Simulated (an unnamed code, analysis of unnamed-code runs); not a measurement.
# A hop of S in Al2ZnS4 (Fd-3m), charge +2, part 2 of 2

How high is the barrier when S changes place in Al2ZnS4 (Fd-3m)? The case: V_S hop (3.5 Å), charge +2, in a cell of 56 host atoms with 1 S taken out.

unnamed code; plane-wave PAW DFT, PBEsol; nudged elastic band between two relaxed defect structures at fixed charge in a uniform background.

So far, barrier forward (eV): step 4 (nudged elastic band, charge +2, PBEsol) 1.45; step 6 (barrier from single points, PBEsol, denser k-mesh) 1.48.

## (9) Single point at the end point, HSE06

The same for the end of the band.

This step: plane-wave PAW DFT, HSE06; single point of a defect supercell on a structure of the PBEsol path.

The input, qp2.end.hse06/input.yaml:

```yaml
crystal:
  lattice:
    - [9.9740448, 0.0, 0.0]
    - [0.0, 9.9740448, 0.0]
    - [0.0, 0.0, 9.9740448]
  atoms:
    - { symbol: Al, position: [0.40746082, 0.37345495, 0.62748121] }
    - { symbol: Al, position: [0.37511857, 0.87582198, 0.12492731] }
[... 3 atom lines left out ...]
    - { symbol: Al, position: [0.37958554, 0.62615812, 0.37466511] }
[... 6 atom lines left out ...]
    - { symbol: Al, position: [0.12722024, 0.37342435, 0.90769546] }
[... 4 atom lines left out ...]
    - { symbol: Zn, position: [0.2565673, 0.7442623, 0.75658133] }
[... 3 atom lines left out ...]
    - { symbol: Zn, position: [-0.03903995, 0.5380441, 0.46132918] }
[... 5 atom lines left out ...]
    - { symbol: S, position: [0.35969108, 0.36796208, 0.85995578] }
[... 3 atom lines left out ...]
    - { symbol: S, position: [0.38349586, 0.38484868, 0.39078635] }
[... 3 atom lines left out ...]
    - { symbol: S, position: [0.36064618, 0.14015247, 0.6326402] }
[... 3 atom lines left out ...]
    - { symbol: S, position: [0.38328132, 0.61025266, 0.61599603] }
[... 4 atom lines left out ...]
    - { symbol: S, position: [0.1360748, 0.6371292, 0.36447556] }
[... 4 atom lines left out ...]
    - { symbol: S, position: [0.63351554, 0.38446652, 0.61659784] }
[... 2 atom lines left out ...]
    - { symbol: S, position: [0.11582323, 0.6102566, 0.88346652] }
[... 1 atom line left out ...]
    - { symbol: S, position: [0.61770514, 0.61606518, 0.38464836] }
total_charge: 2
basis:
  ecutwfc: 420
  xc_grid: 2
hamiltonian:
  xc: hse06
kpoints:
  mp_grid: { grid: [1, 1, 1], shift: [0.25, 0.25, 0.25] }
scf:
  occupations: { method: fixed }
  max_iter: 100
output:
  forces: true
  eigenvalues: true
checkpoint:
  write: "../qp2.end.hse06.run"
  compress: false
  write_wavefunctions: false
  write_every: 100000
```

The run is started by

```
$ dft run input.yaml --threads 4 --pin off --max-ram 7536MiB --backend cpu --events-out ev --progress --plain --runs-dir out
```

Elapsed: 47 s, on 4 threads of Arm Neoverse V2, shared host; peak memory 1.7 GiB.

Residual by cycle:

cycle, log10 residual and a bar from the least value:
```
        1        0.4 ##############################
        2        0.1 ############################
        3       -1.5 ##############
        4       -1.8 ###########
        5       -2.7 ####
        6       -3.1
```

The run was cut off at its time limit.

After 6 cycles the residual stands at 7.2e-4.

## (10) Single point at the top of the path, PBEsol

A single point at the top of the band gives the levels near the gap and the populations there.

This step: plane-wave PAW DFT, PBEsol; single point of a defect supercell on a structure of the PBEsol path.

The input, qp2.top.probe/input.yaml:

```yaml
crystal:
  lattice:
    - [9.9740448, 0.0, 0.0]
    - [0.0, 9.9740448, 0.0]
    - [0.0, 0.0, 9.9740448]
  atoms:
    - { symbol: Al, position: [0.38703109, 0.3630742, 0.62520626] }
    - { symbol: Al, position: [0.37460025, 0.87349812, 0.12129174] }
[... 3 atom lines left out ...]
    - { symbol: Al, position: [0.36853705, 0.61745474, 0.35139028] }
[... 6 atom lines left out ...]
    - { symbol: Al, position: [0.13275598, 0.38136518, 0.89939496] }
[... 4 atom lines left out ...]
    - { symbol: Zn, position: [0.2417904, 0.73270156, 0.75271363] }
[... 3 atom lines left out ...]
    - { symbol: Zn, position: [0.01767741, 0.5082893, 0.49832587] }
[... 5 atom lines left out ...]
    - { symbol: S, position: [0.36743143, 0.36105655, 0.86791533] }
[... 3 atom lines left out ...]
    - { symbol: S, position: [0.38914582, 0.38281934, 0.38279057] }
[... 3 atom lines left out ...]
    - { symbol: S, position: [0.36088828, 0.13268411, 0.63182905] }
[... 3 atom lines left out ...]
    - { symbol: S, position: [0.22698373, 0.52289752, 0.62580979] }
[... 4 atom lines left out ...]
    - { symbol: S, position: [0.1328035, 0.64218958, 0.35297388] }
[... 4 atom lines left out ...]
    - { symbol: S, position: [0.61751571, 0.38930204, 0.6189787] }
[... 2 atom lines left out ...]
    - { symbol: S, position: [0.10801855, 0.61736184, 0.89785375] }
[... 1 atom line left out ...]
    - { symbol: S, position: [0.6065298, 0.61758175, 0.39193647] }
total_charge: 2
basis:
  ecutwfc: 420
  xc_grid: 2
hamiltonian:
  xc: pbesol
kpoints:
  mp_grid: { grid: [1, 1, 1], shift: [0.25, 0.25, 0.25] }
scf:
  occupations: { method: fixed }
  max_iter: 100
output:
  forces: true
  eigenvalues: true
  eigenstates: { localisation: true }
  populations: true
  write_density: true
  write_potential: true
  volumetric_format: npy
  elf: true
checkpoint:
  write: "../qp2.top.probe.run"
  compress: false
  write_wavefunctions: false
  write_every: 100000
```

Elapsed: 21 s, on 4 threads; peak memory 1.5 GiB.

This step gave:

```
free energy : -62141.9572 eV
```

States next to the filling edge at the first k-point, on the run's own zero (eigenstates.tsv). The participation number counts the atoms that a state is spread over, of 55; bands count from 0.

| spin | band | energy (eV) | occupation | participation | largest share on | share |
| --- | --- | --- | --- | --- | --- | --- |
| both | 158 | 5.691 | 2.00 | 25.7 | S38 | 0.08 |
| both | 159 | 5.721 | 2.00 | 28.4 | S47 | 0.06 |
| both | 160 | 5.791 | 2.00 | 35.6 | S25 | 0.05 |
| both | 161 | 5.819 | 2.00 | 30.8 | S43 | 0.06 |
| both | 162 | 5.889 | 2.00 | 30.0 | S28 | 0.06 |
| both | 163 | 6.325 | 2.00 | 4.9 | S40 | 0.43 |
| both | 164 | 8.558 | 0.00 | 28.0 | Zn18 | 0.10 |
| both | 165 | 8.873 | 0.00 | 44.9 | Al12 | 0.05 |
| both | 166 | 9.024 | 0.00 | 22.6 | Al6 | 0.12 |
| both | 167 | 9.142 | 0.00 | 43.9 | Al4 | 0.05 |
| both | 168 | 9.226 | 0.00 | 45.0 | Al9 | 0.05 |

Under PBEsol at one point at (¼, ¼, ¼), the highest filled state is spread over 5 of 55 atoms, and the lowest empty one, 2.23 eV above it, is spread over 28 of 55 atoms.

Löwdin populations of the atoms near the centre, and their excess over far atoms of the same element, which can also hold differences between inequivalent host sites (the log counts sites from 0):

| atom | distance from the centre (Å) | electrons | excess |
| --- | --- | --- | --- |
| S40 | 0.45 | 6.666 | 0.230 |
| Al1 | 1.80 | 2.451 | -0.040 |
| Zn22 | 2.73 | 10.713 | 0.005 |
| Zn18 | 2.73 | 10.713 | 0.005 |
| S32 | 2.94 | 6.421 | -0.015 |
| S28 | 2.95 | 6.421 | -0.015 |
| Al6 | 3.20 | 2.443 | -0.048 |
| Al13 | 3.21 | 2.444 | -0.048 |

ELF in the ab plane at fractional z = 0.625, through the centre, with atoms of Al and S within 0.45 Å of it. It is the smooth field of the valence electrons, not physical close to the nuclei.

Values, 13 rows by 16 columns, each cell a mean:
```
0.55 0.81 0.87 0.64 0.13 0.08 0.11 0.13 0.41 0.75 0.76 0.67 0.38 0.37 0.43 0.32
0.87 0.48 0.43 0.77 0.30 0.03 0.02 0.17 0.71 0.63 0.30 0.85 0.74 0.09 0.03 0.53
0.63 0.77 0.78 0.64 0.23 0.06 0.01 0.12 0.63 0.82 0.76 0.72 0.40 0.37 0.45 0.35
0.16 0.25 0.29 0.20 0.15 0.10 0.02 0.04 0.33 0.68 0.68 0.38 0.43 0.77 0.87 0.63
0.34 0.06 0.31 0.56 0.58 0.38 0.09 0.03 0.14 0.14 0.06 0.29 0.85 0.63 0.35 0.80
0.26 0.29 0.75 0.56 0.68 0.69 0.25 0.05 0.21 0.39 0.30 0.29 0.71 0.78 0.75 0.75
0.14 0.40 0.80 0.44 0.66 0.81 0.38 0.23 0.56 0.82 0.87 0.55 0.17 0.31 0.42 0.27
0.09 0.24 0.57 0.71 0.80 0.54 0.11 0.55 0.86 0.52 0.49 0.75 0.24 0.02 0.03 0.06
0.02 0.04 0.10 0.19 0.29 0.16 0.08 0.40 0.82 0.70 0.69 0.71 0.22 0.05 0.03 0.02
0.17 0.08 0.08 0.16 0.46 0.78 0.77 0.40 0.26 0.47 0.50 0.27 0.17 0.36 0.46 0.36
0.66 0.24 0.16 0.54 0.79 0.65 0.72 0.69 0.15 0.03 0.05 0.12 0.50 0.79 0.70 0.82
0.78 0.12 0.06 0.59 0.88 0.50 0.58 0.75 0.23 0.03 0.01 0.12 0.64 0.66 0.28 0.83
0.35 0.40 0.45 0.34 0.48 0.68 0.68 0.38 0.14 0.19 0.21 0.10 0.37 0.82 0.85 0.64
```
Columns run along a (10.0 Å), rows up along b (10.0 Å). Atoms in or near the plane, at fractional coordinates: Al at (0.39, 0.36), Al at (0.87, 0.88), Al at (0.13, 0.10), Al at (0.65, 0.62), S at (0.89, 0.12), S at (0.36, 0.13), S at (0.88, 0.63), S at (0.23, 0.52), S at (0.63, 0.86), S at (0.12, 0.87), S at (0.62, 0.39).

Valence density in the ab plane at fractional z = 0.625, through the centre, with atoms of Al and S within 0.45 Å of it. It is the smooth field of the valence electrons, not physical close to the nuclei.

Values in e/Å³, 13 rows by 16 columns, each cell a mean:
```
0.3 0.8 0.8 0.3 0.1 0.0 0.1 0.1 0.2 0.6 0.6 0.4 0.2 0.2 0.2 0.2
0.7 0.9 0.8 0.6 0.1 0.0 0.0 0.1 0.4 0.9 0.7 0.9 0.3 0.1 0.1 0.2
0.4 0.7 0.8 0.4 0.1 0.0 0.0 0.0 0.2 0.8 0.9 0.6 0.2 0.2 0.2 0.2
0.1 0.1 0.1 0.1 0.1 0.0 0.0 0.0 0.1 0.2 0.3 0.2 0.3 0.6 0.8 0.4
0.1 0.1 0.1 0.3 0.3 0.1 0.0 0.0 0.1 0.1 0.1 0.2 0.6 1.0 0.8 0.8
0.2 0.2 0.6 0.9 0.9 0.3 0.1 0.0 0.1 0.2 0.2 0.2 0.4 0.7 0.9 0.5
0.1 0.2 0.7 0.8 1.0 0.5 0.1 0.1 0.2 0.6 0.6 0.3 0.1 0.1 0.2 0.1
0.0 0.1 0.2 0.4 0.5 0.3 0.1 0.2 0.7 0.9 0.9 0.6 0.1 0.0 0.0 0.0
0.0 0.0 0.0 0.1 0.1 0.1 0.1 0.2 0.5 0.9 0.9 0.5 0.1 0.0 0.0 0.0
0.0 0.0 0.0 0.1 0.2 0.4 0.4 0.2 0.1 0.2 0.2 0.2 0.1 0.2 0.2 0.1
0.2 0.1 0.1 0.2 0.6 0.9 1.0 0.4 0.1 0.0 0.0 0.1 0.2 0.7 0.8 0.6
0.4 0.1 0.1 0.3 0.7 0.9 0.9 0.5 0.1 0.0 0.0 0.0 0.3 0.9 0.7 1.0
0.2 0.2 0.2 0.2 0.2 0.4 0.4 0.2 0.1 0.1 0.1 0.1 0.2 0.6 0.8 0.4
```
Columns run along a (10.0 Å), rows up along b (10.0 Å). Atoms in or near the plane, at fractional coordinates: Al at (0.39, 0.36), Al at (0.87, 0.88), Al at (0.13, 0.10), Al at (0.65, 0.62), S at (0.89, 0.12), S at (0.36, 0.13), S at (0.88, 0.63), S at (0.23, 0.52), S at (0.63, 0.86), S at (0.12, 0.87), S at (0.62, 0.39).

Electrostatic potential energy in the ab plane at fractional z = 0.625, through the centre, with atoms of Al and S within 0.45 Å of it. With pseudopotentials it is smooth inside the atoms' cores, unlike the true potential.

Values in eV, 13 rows by 16 columns, each cell a mean:
```
  6  -8  -8   6  11  11  10   9   7  -1  -7   5   5  -5  -6   2
 -3 -28 -28  -3  10  11  11  11   4 -25 -27 -12  -1  -6  -3  -5
  6 -11 -12   4   9  10  11  11   8 -10 -17  -1   5  -4  -5   3
 10  10   9   8   8  10  11  11   9   3  -3   1   6  -2  -7   5
  9  11   9   6   7  10  11  10   5  -9  -3  -8  -1 -25 -28 -11
  8   9  -4 -24 -19   5  10  10   7  -4  -8  -6   4  -9 -17   0
  8   8  -6 -26 -23   1   5   7   8   0  -2   6  10  10   9   8
 10  10   9   3   1  -7  -7  -5  -2 -27 -27  -3  10  11  11  10
 11  11  11  10   3  -8  -4  -7   1 -19 -20   1   9  11  11  11
 10   9   8   9   7   0  -2   4   9   8   7   8   8   9   9  10
  6  -3  -5   3   0 -22 -20   3  11  11  11  10   7  -9 -18  -2
 -1  -7  -4  -6  -5 -27 -26   1  10  11  11  11   6 -23 -27 -15
  4  -6  -7   1   7   2   2   7   8  10  11  11   9   0  -7   3
```
Columns run along a (10.0 Å; values clipped at the 3rd and 97th percentile), rows up along b (10.0 Å). Atoms in or near the plane, at fractional coordinates: Al at (0.39, 0.36), Al at (0.87, 0.88), Al at (0.13, 0.10), Al at (0.65, 0.62), S at (0.89, 0.12), S at (0.36, 0.13), S at (0.88, 0.63), S at (0.23, 0.52), S at (0.63, 0.86), S at (0.12, 0.87), S at (0.62, 0.39).

The distance between the highest filled and the lowest empty level goes from 2.63 eV at the start to 2.23 eV at the top.

## (11) Results

| Property | Result |
| --- | --- |
| barrier forward | 1.45 eV |
| barrier backward | 1.45 eV |
| end less start | 0.00 eV |
| hop length | 3.44 Å |
| band iterations, as the log counts them | 7 |
| barrier from single points, PBEsol, denser k-mesh | 1.48 eV |

What this shows: The top of the band lies 1.45 eV above the start and 1.45 eV above the end, which are alike in energy and neighbours. With an assumed prefactor of 1e13 per second it gives one hop a second along this one path at about 560 K; whether such hops link up through the crystal wasn't checked. No image-charge correction is applied; it largely cancels along a path if the charge stays localised alike. Keep in mind: one k-point off the zone centre stands for the whole zone.

[Logs are printed without paths, hosts, clocks, repeated set-up lines and the standing remarks that a program may print on its own settings, such as how far it seeks lower states.]

[Hosts, paths, dates, database ids (printed as entryN), source tags and the programs' standing remarks are cut or masked in the printed files.]
